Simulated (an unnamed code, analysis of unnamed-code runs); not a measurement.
**Charge state 0 of BV in C (Fd-3m)**

How does the lattice of C (Fd-3m) respond to BV at charge 0, and which states lie at the filling edge? The model is a cell of 216 host atoms with 1 site emptied and 1 B put on a site of the host.

Main program and level: unnamed code; plane-wave PAW DFT, LDA; relaxation and single points of a defect supercell.

## 1. Starting point

The cell holds 215 atoms: 214 C and 1 B. Its edges and angles: a = 10.595 Å, b = 10.595 Å, c = 10.595 Å, α = 90.0°, β = 90.0°, γ = 90.0°. It derives from C (space group Fd-3m). Nearest the centre at fractional (0.375, 0.375, 0.375): B105 at 0.76 Å, C16 at 1.92 Å, C78 at 1.92 Å, C31 at 1.92 Å, C107 at 1.92 Å, C106 at 1.92 Å, C108 at 1.92 Å, C35 at 2.61 Å.

Screening for the image-charge correction: ε∞ = 5.84, ε0 = 5.84, computed on the host (DFPT, PBEsol, on the LDA cell), and a cell off the functional's own equilibrium shifts the ionic part.

The cell's shortest repeat is 10.6 Å.

The total moment is held at 1 μB.

## 2. Relaxation, LDA

Each atom starts 0.05 Å or so off its site in a random direction: a symmetric start keeps its symmetry, and would miss off-centre moves and Jahn–Teller distortions. Forces are taken at the zone centre alone. The electron count is odd, so at least one spin is unpaired; this run locks the moment at 1 μB.

Input file q0_M1.relax_smeared/input.yaml:

```yaml
crystal:
  lattice:
    - [3.53172937, 0.0, 0.0]
    - [0.0, 3.53172937, 0.0]
    - [0.0, 0.0, 3.53172937]
  atoms:
    - { symbol: C, position: [0.0, 0.0, 0.0] }
    - { symbol: C, position: [0.0, 0.5, 0.5] }
    - { symbol: C, position: [0.5, 0.0, 0.5] }
    - { symbol: C, position: [0.5, 0.5, 0.0] }
    - { symbol: C, position: [0.25, 0.25, 0.25] }
    - { symbol: C, position: [0.25, 0.75, 0.75] }
    - { symbol: C, position: [0.75, 0.25, 0.75] }
    - { symbol: C, position: [0.75, 0.75, 0.25] }
  supercell: [3, 3, 3]
  defects: [{ vacancy: 108 }, { substitution: { at: 104, symbol: B } }]
basis:
  ecutwfc: 420
  xc_grid: 2
hamiltonian:
  xc: lda
kpoints:
  mp_grid: { grid: [1, 1, 1] }
magnetization:
  spin_polarized: true
  initial_magnetization: 1
  spin_locking: { lock_magnetization: hard }
scf:
  occupations: { method: fermi_dirac, width: 0.01 }
  max_iter: 60
output:
  forces: true
  charged_corrections:
    epsilon: 5.84
    static_epsilon: 5.84
    defect_position: [0.375, 0.375, 0.375]
relax:
  f_tol: 0.01
  max_steps: 80
  random_displacement: { amplitude: 0.05, seed: 227 }
checkpoint:
  write: "../q0_M1.relax_smeared.run"
  compress: false
  write_wavefunctions: true
  write_every: 100000
```

Started as:

```
$ dft run input.yaml --threads 12 --pin off --max-ram 56524MiB --backend cuda --events-out ev --progress --plain --runs-dir out
```

The log of the run:

```text
Engine: dft, aarch64-unknown-linux-gnu
[...]
Pseudopotential: C, paw, valence charge 4, recommended cutoff 420 eV (normal), C.paw
Pseudopotential: B, paw, valence charge 3, recommended cutoff 420 eV (normal), B.paw
Functional definition: SPW92
[...]
Crystal: 215 atoms, lattice volume = 1189.395 Å³
Basis set: ecut = 420 eV, 23127 PW (Γ), exchange–correlation on 144×144×144 points (8 copies of the dense FFT grid, shifted against one another)
Bands: 645, of which v1, the nominal top of the filled ones, is band 430 counted from 1 (429 counted from 0)
[...]
k-points: 1
[...]
Functional: x = slater, c = lda
[...]
SCF iter  21: F=-52130.035087 eV  HF=-52130.035087 eV  |F-HF|=6.26e-10  |Δ(HF+E_count)|=   4.16e-9  Δρ=2.95e-7 (↑2.95e-7 ↓1.04e-7)  dr2=1.06e-9  dr2_m=3.23e-10  M=1.000 μB ∫|m|=1.132 μB  ethr=1.78e-11 [...]
[...]
SCF 1 converged in 21 iterations: F = -52130.035087 eV  dr2 = 1.06e-9
[...]
relax step   1: F+E_penalty+E_count = -52130.03508722 eV  Δ(F+E_penalty+E_count) = +0.000e0 eV  max|allowed force component| = 4.045e0 eV/Å  Δτ_max = 0.0000 Å  (21 SCF iters, dr2 threshold 2.50e-6 eV, [...]
[...]
SCF iter   1: F=—  HF=-52141.065572 eV  |F-HF|=—  |Δ(HF+E_count)|=         —  Δρ=7.96e-3 (↑7.96e-3 ↓7.56e-3)  dr2=1.63e0  dr2_m=2.37e-2  M=1.000 μB ∫|m|=1.173 μB  β_m=0.30  ethr=1.87e-4  ⟨swp⟩=1.0  Hψ [...]
preconditioner: auto → Resta (q_TF=auto, 2.584 Å⁻¹)  ε∞=4.4  [insulator: Δε(μ)=0.060 eV  Ē_g=17.088 eV  σ=0.010 eV  W_gap=0.91  n_scr=340 (ndim 8)  ℏωp=31.6 eV  f_vac=0.000  D(μ)=8.93/eV (n_scr^D=26)  [...]
[...]
SCF 6 converged in 11 iterations: F = -52143.015659 eV  dr2 = 3.28e-9
[...]
SCF 7 converged in 9 iterations: F = -52143.015727 eV  dr2 = 2.89e-9
[...]
SCF 8 converged in 9 iterations: F = -52143.015756 eV  dr2 = 2.74e-9
[...]
SCF converged after 9 iterations
[...]
```

Elapsed: 15 s, on 1 × NVIDIA GB200 with 12 threads of Arm Neoverse V2, shared host; peak memory 2.1 GiB; 44 s of CPU time.

The steps of the relaxation:

```tsv
step	energy less that of the first step (eV)	largest force component (eV/Å)
1	0.0000	4.0454
2	-10.5385	1.9512
3	-12.9717	0.1856
4	-12.9794	0.0591
5	-12.9803	0.0374
6	-12.9806	0.0155
7	-12.9806	0.0120
8	-12.9807	0.0032
```

The atoms that moved most (Å, from the sites as typed, ahead of the random displacement, the mean shift of all atoms taken out):

```tsv
atom	dx	dy	dz	length
C107	0.036	-0.081	0.072	0.114
C108	0.036	0.072	-0.080	0.114
C106	-0.050	0.036	0.036	0.072
C78	0.049	-0.001	-0.001	0.049
C31	-0.001	0.048	-0.006	0.048
C16	-0.001	-0.006	0.048	0.048
C109	0.002	-0.024	-0.024	0.034
B105	-0.024	-0.017	-0.017	0.034
```

The largest force component ends at 0.0032 eV/Å, within the tolerance of 0.01 eV/Å. The energy fell by 12.98 eV, counted from the randomly displaced start.

Neighbours of the ideal centre at the end:

```tsv
atom	distance (Å)
B105	0.796
C16	1.937
C78	1.938
C31	1.941
C106	1.986
C107	2.018
C108	2.022
C39	2.589
C40	2.592
C88	2.598
C103	2.601
C86	2.622
C35	2.622
C84	2.623
C36	2.626
C99	2.626
```

## 3. Levels and charges at this geometry

This run also reports how far each state near the gap is spread, and the spin density at the nuclei.

Input file q0_M1.point/input.yaml:

```yaml
crystal:
  checkpoint: "../q0_M1.relax_smeared.run"
  host: checkpoint
basis:
  ecutwfc: 420
  xc_grid: 2
hamiltonian:
  xc: lda
kpoints:
  mp_grid: { grid: [1, 1, 1] }
magnetization:
  spin_polarized: true
  initial_magnetization: 1
  spin_locking: { lock_magnetization: hard }
scf:
  occupations: { method: fermi_dirac, width: 0.01 }
  max_iter: 60
output:
  forces: true
  eigenvalues: true
  charged_corrections:
    epsilon: 5.84
    static_epsilon: 5.84
    defect_position: [0.375, 0.375, 0.375]
  eigenstates: { localisation: true }
  populations: true
  efg: {}
  band_densities: [{ bands: [v1, v1] }, { bands: [c1, c1] }]
  write_density: true
  write_potential: true
  volumetric_format: npy
checkpoint:
  write: "../q0_M1.point.run"
  compress: false
  write_wavefunctions: false
  write_every: 100000
```

The log of the run:

```text
Warning: at least one further symmetry operation maps every atom of the structure, as the run holds it, onto an atom to within 3.23e-5 (fractional), and is not used: no operation is sought that the at [...]
crystal.checkpoint: the structure is that of <dir>, a `relax` run, at its step 8: its result, under lda at a charge of 0 e; 215 atoms read, 2 with a starting moment; this run starts in the magnetic or [...]
[...]
Crystal: 215 atoms, lattice volume = 1189.395 Å³
Basis set: ecut = 420 eV, 23127 PW (Γ), exchange–correlation on 144×144×144 points (8 copies of the dense FFT grid, shifted against one another)
[...]
SCF iter   1: F=—  HF=-52215.230073 eV  |F-HF|=—  |Δ(HF+E_count)|=         —  Δρ=7.49e-2 (↑7.49e-2 ↓7.49e-2)  dr2=1.92e2  dr2_m=1.21e-1  M=1.000 μB ∫|m|=1.129 μB  β_m=0.30  ethr=3.10e-3  ⟨swp⟩=6.0  Hψ [...]
[...]
spin=Collinear: Resta preconditioning applied to the charge; magnetization (m = ρ↑ − ρ↓) channel mixes plain (no charge-response kernel on spin).
SCF iter   2: F=—  HF=-52182.656621 eV  |F-HF|=—  |Δ(HF+E_count)|=    3.26e1  Δρ=5.40e-2 (↑5.40e-2 ↓5.40e-2)  dr2=1.02e2  dr2_m=6.20e-2  M=1.000 μB ∫|m|=1.147 μB  β_m=0.65  ethr=3.10e-3  ⟨swp⟩=2.0  Hψ [...]
[...]
SCF 1 converged in 16 iterations: F = -52143.015756 eV  dr2 = 1.11e-9
[...]
SCF converged after 16 iterations
[...]
spilling = 0.003283 (of n_electrons = 859.000000)
--- Band densities, each state counted as filled ---
[...]
```

Wall time 11 s (1 × NVIDIA GB200 with 12 threads); peak memory 1.8 GiB; 70 s of CPU time.

States next to the filling edge at the first k-point, on the run's own zero (eigenstates.tsv). The participation number counts the atoms that a state is spread over, of 215; bands count from 0.

```tsv
spin	band	energy (eV)	occupation	participation	largest share on	share
down	423	12.200	1.00	29.8	C106	0.12
down	424	12.268	1.00	82.4	B105	0.05
down	425	12.285	1.00	80.6	B105	0.06
down	426	13.354	1.00	185.0	C106	0.02
down	427	13.368	1.00	192.2	C107	0.02
down	428	13.401	1.00	207.6	B105	0.01
down	429	14.989	0.00	7.7	C106	0.31
down	430	15.357	0.00	6.2	C107	0.28
down	431	16.978	0.00	4.7	B105	0.45
down	432	17.726	0.00	197.6	C68	0.01
down	433	17.734	0.00	198.5	C213	0.01
up	424	12.259	1.00	84.0	B105	0.05
up	425	12.272	1.00	77.5	C78	0.06
up	426	13.312	1.00	152.6	C107	0.03
up	427	13.324	1.00	161.0	C106	0.04
up	428	13.397	1.00	207.7	B105	0.01
up	429	14.680	0.99	7.3	C107	0.26
up	430	14.764	0.01	7.5	C106	0.33
up	431	16.890	0.00	4.4	B105	0.46
up	432	17.722	0.00	198.0	C68	0.01
up	433	17.731	0.00	198.7	C213	0.01
up	434	17.750	0.00	193.5	C69	0.01
```

Under LDA at the zone centre alone, the highest filled state is spin up, spread over 7 of 215 atoms, and the lowest empty one, 0.08 eV above it, is spin up, spread over 7 of 215 atoms.

The largest moments in the atoms' spheres: C107 0.18, C108 0.18, C92 0.02, C122 0.02, C184 0.01, C153 0.01 μB.

Isotropic hyperfine couplings from the contact spin densities (Fermi contact term with core polarisation, no dipolar part), the largest:

```tsv
atom	isotope	distance from the centre (Å)	contact spin density (e/Å³)	A (MHz)
C107	13C	2.02	0.728	121.3
C108	13C	2.02	0.725	120.7
C92	13C	4.04	0.112	18.6
C122	13C	4.05	0.111	18.6
C184	13C	4.40	0.104	17.3
C200	13C	4.40	0.103	17.2
C153	13C	4.03	0.103	17.1
C169	13C	4.03	0.102	17.0
C110	13C	3.13	-0.0538	-9.0
C111	13C	3.13	-0.0535	-8.9
```

From the caveats of place-levels on the LDA run of this state at the zone centre alone, each cut to its opening words:

- charge 0 (1 μB): its only k-point is the zone centre, where a defect's energies can be off by tenths of an eV or more
- charge 0 (1 μB): it set out from the moments of a save, which an earlier run chose

## 4. Results

```
charge                                                                 : 0
total moment                                                           : 1.00 μB, locked in the input
energy gained in the first finished relaxation of this state as set up : 12.98 eV, from the randomly displaced start
largest displacement from the ideal sites                              : 0.11 Å
atoms nearest to the centre                                            : B 0.80, C 1.94, C 1.94, C 1.94, C 1.99, C 2.02, C 2.02 Å
highest filled state at the first k-point                              : spin up, spread over 7 of 215 atoms
lowest empty state at the first k-point                                : 0.08 eV above it, spin up, spread over 7 of 215 atoms
largest contact hyperfine coupling                                     : 121 MHz (13C, C107)
```

**Reading.** At charge 0 the cell relaxes by 12.98 eV from its start (a figure that depends in part on that start) in its first finished relaxation; after the last one (LDA) atoms stand up to 0.11 Å from the ideal sites; at the first k-point the highest filled state is spread over 7 of 215 atoms and the lowest empty one lies 0.08 eV above it. place-levels (LDA) holds charge 0 at 1 μB, and puts (0/−1) at 1.68 eV above the valence top, with a gap of 4.17 eV. The energy fell by 12.981 eV from the randomly displaced start; against the sites as typed, C107 ends farthest off, by 0.11 Å, once the mean shift is taken out. Limits: LDA makes the gap too small and tends to spread out bound carriers.

[Logs are printed without paths, hosts, clocks, repeated set-up lines and the standing remarks that a program may print on its own settings, such as how far it seeks lower states.]

[Hosts, paths, dates, database ids (printed as entryN), source tags and the programs' standing remarks are cut or masked in the printed files.]

[A defect's name tells the site on which it was built; relaxed atoms can leave that site.]

[For some hosts the program warned that the k-mesh of the response run may be too coarse for force constants and the static dielectric constant; such warnings are not shown here.]
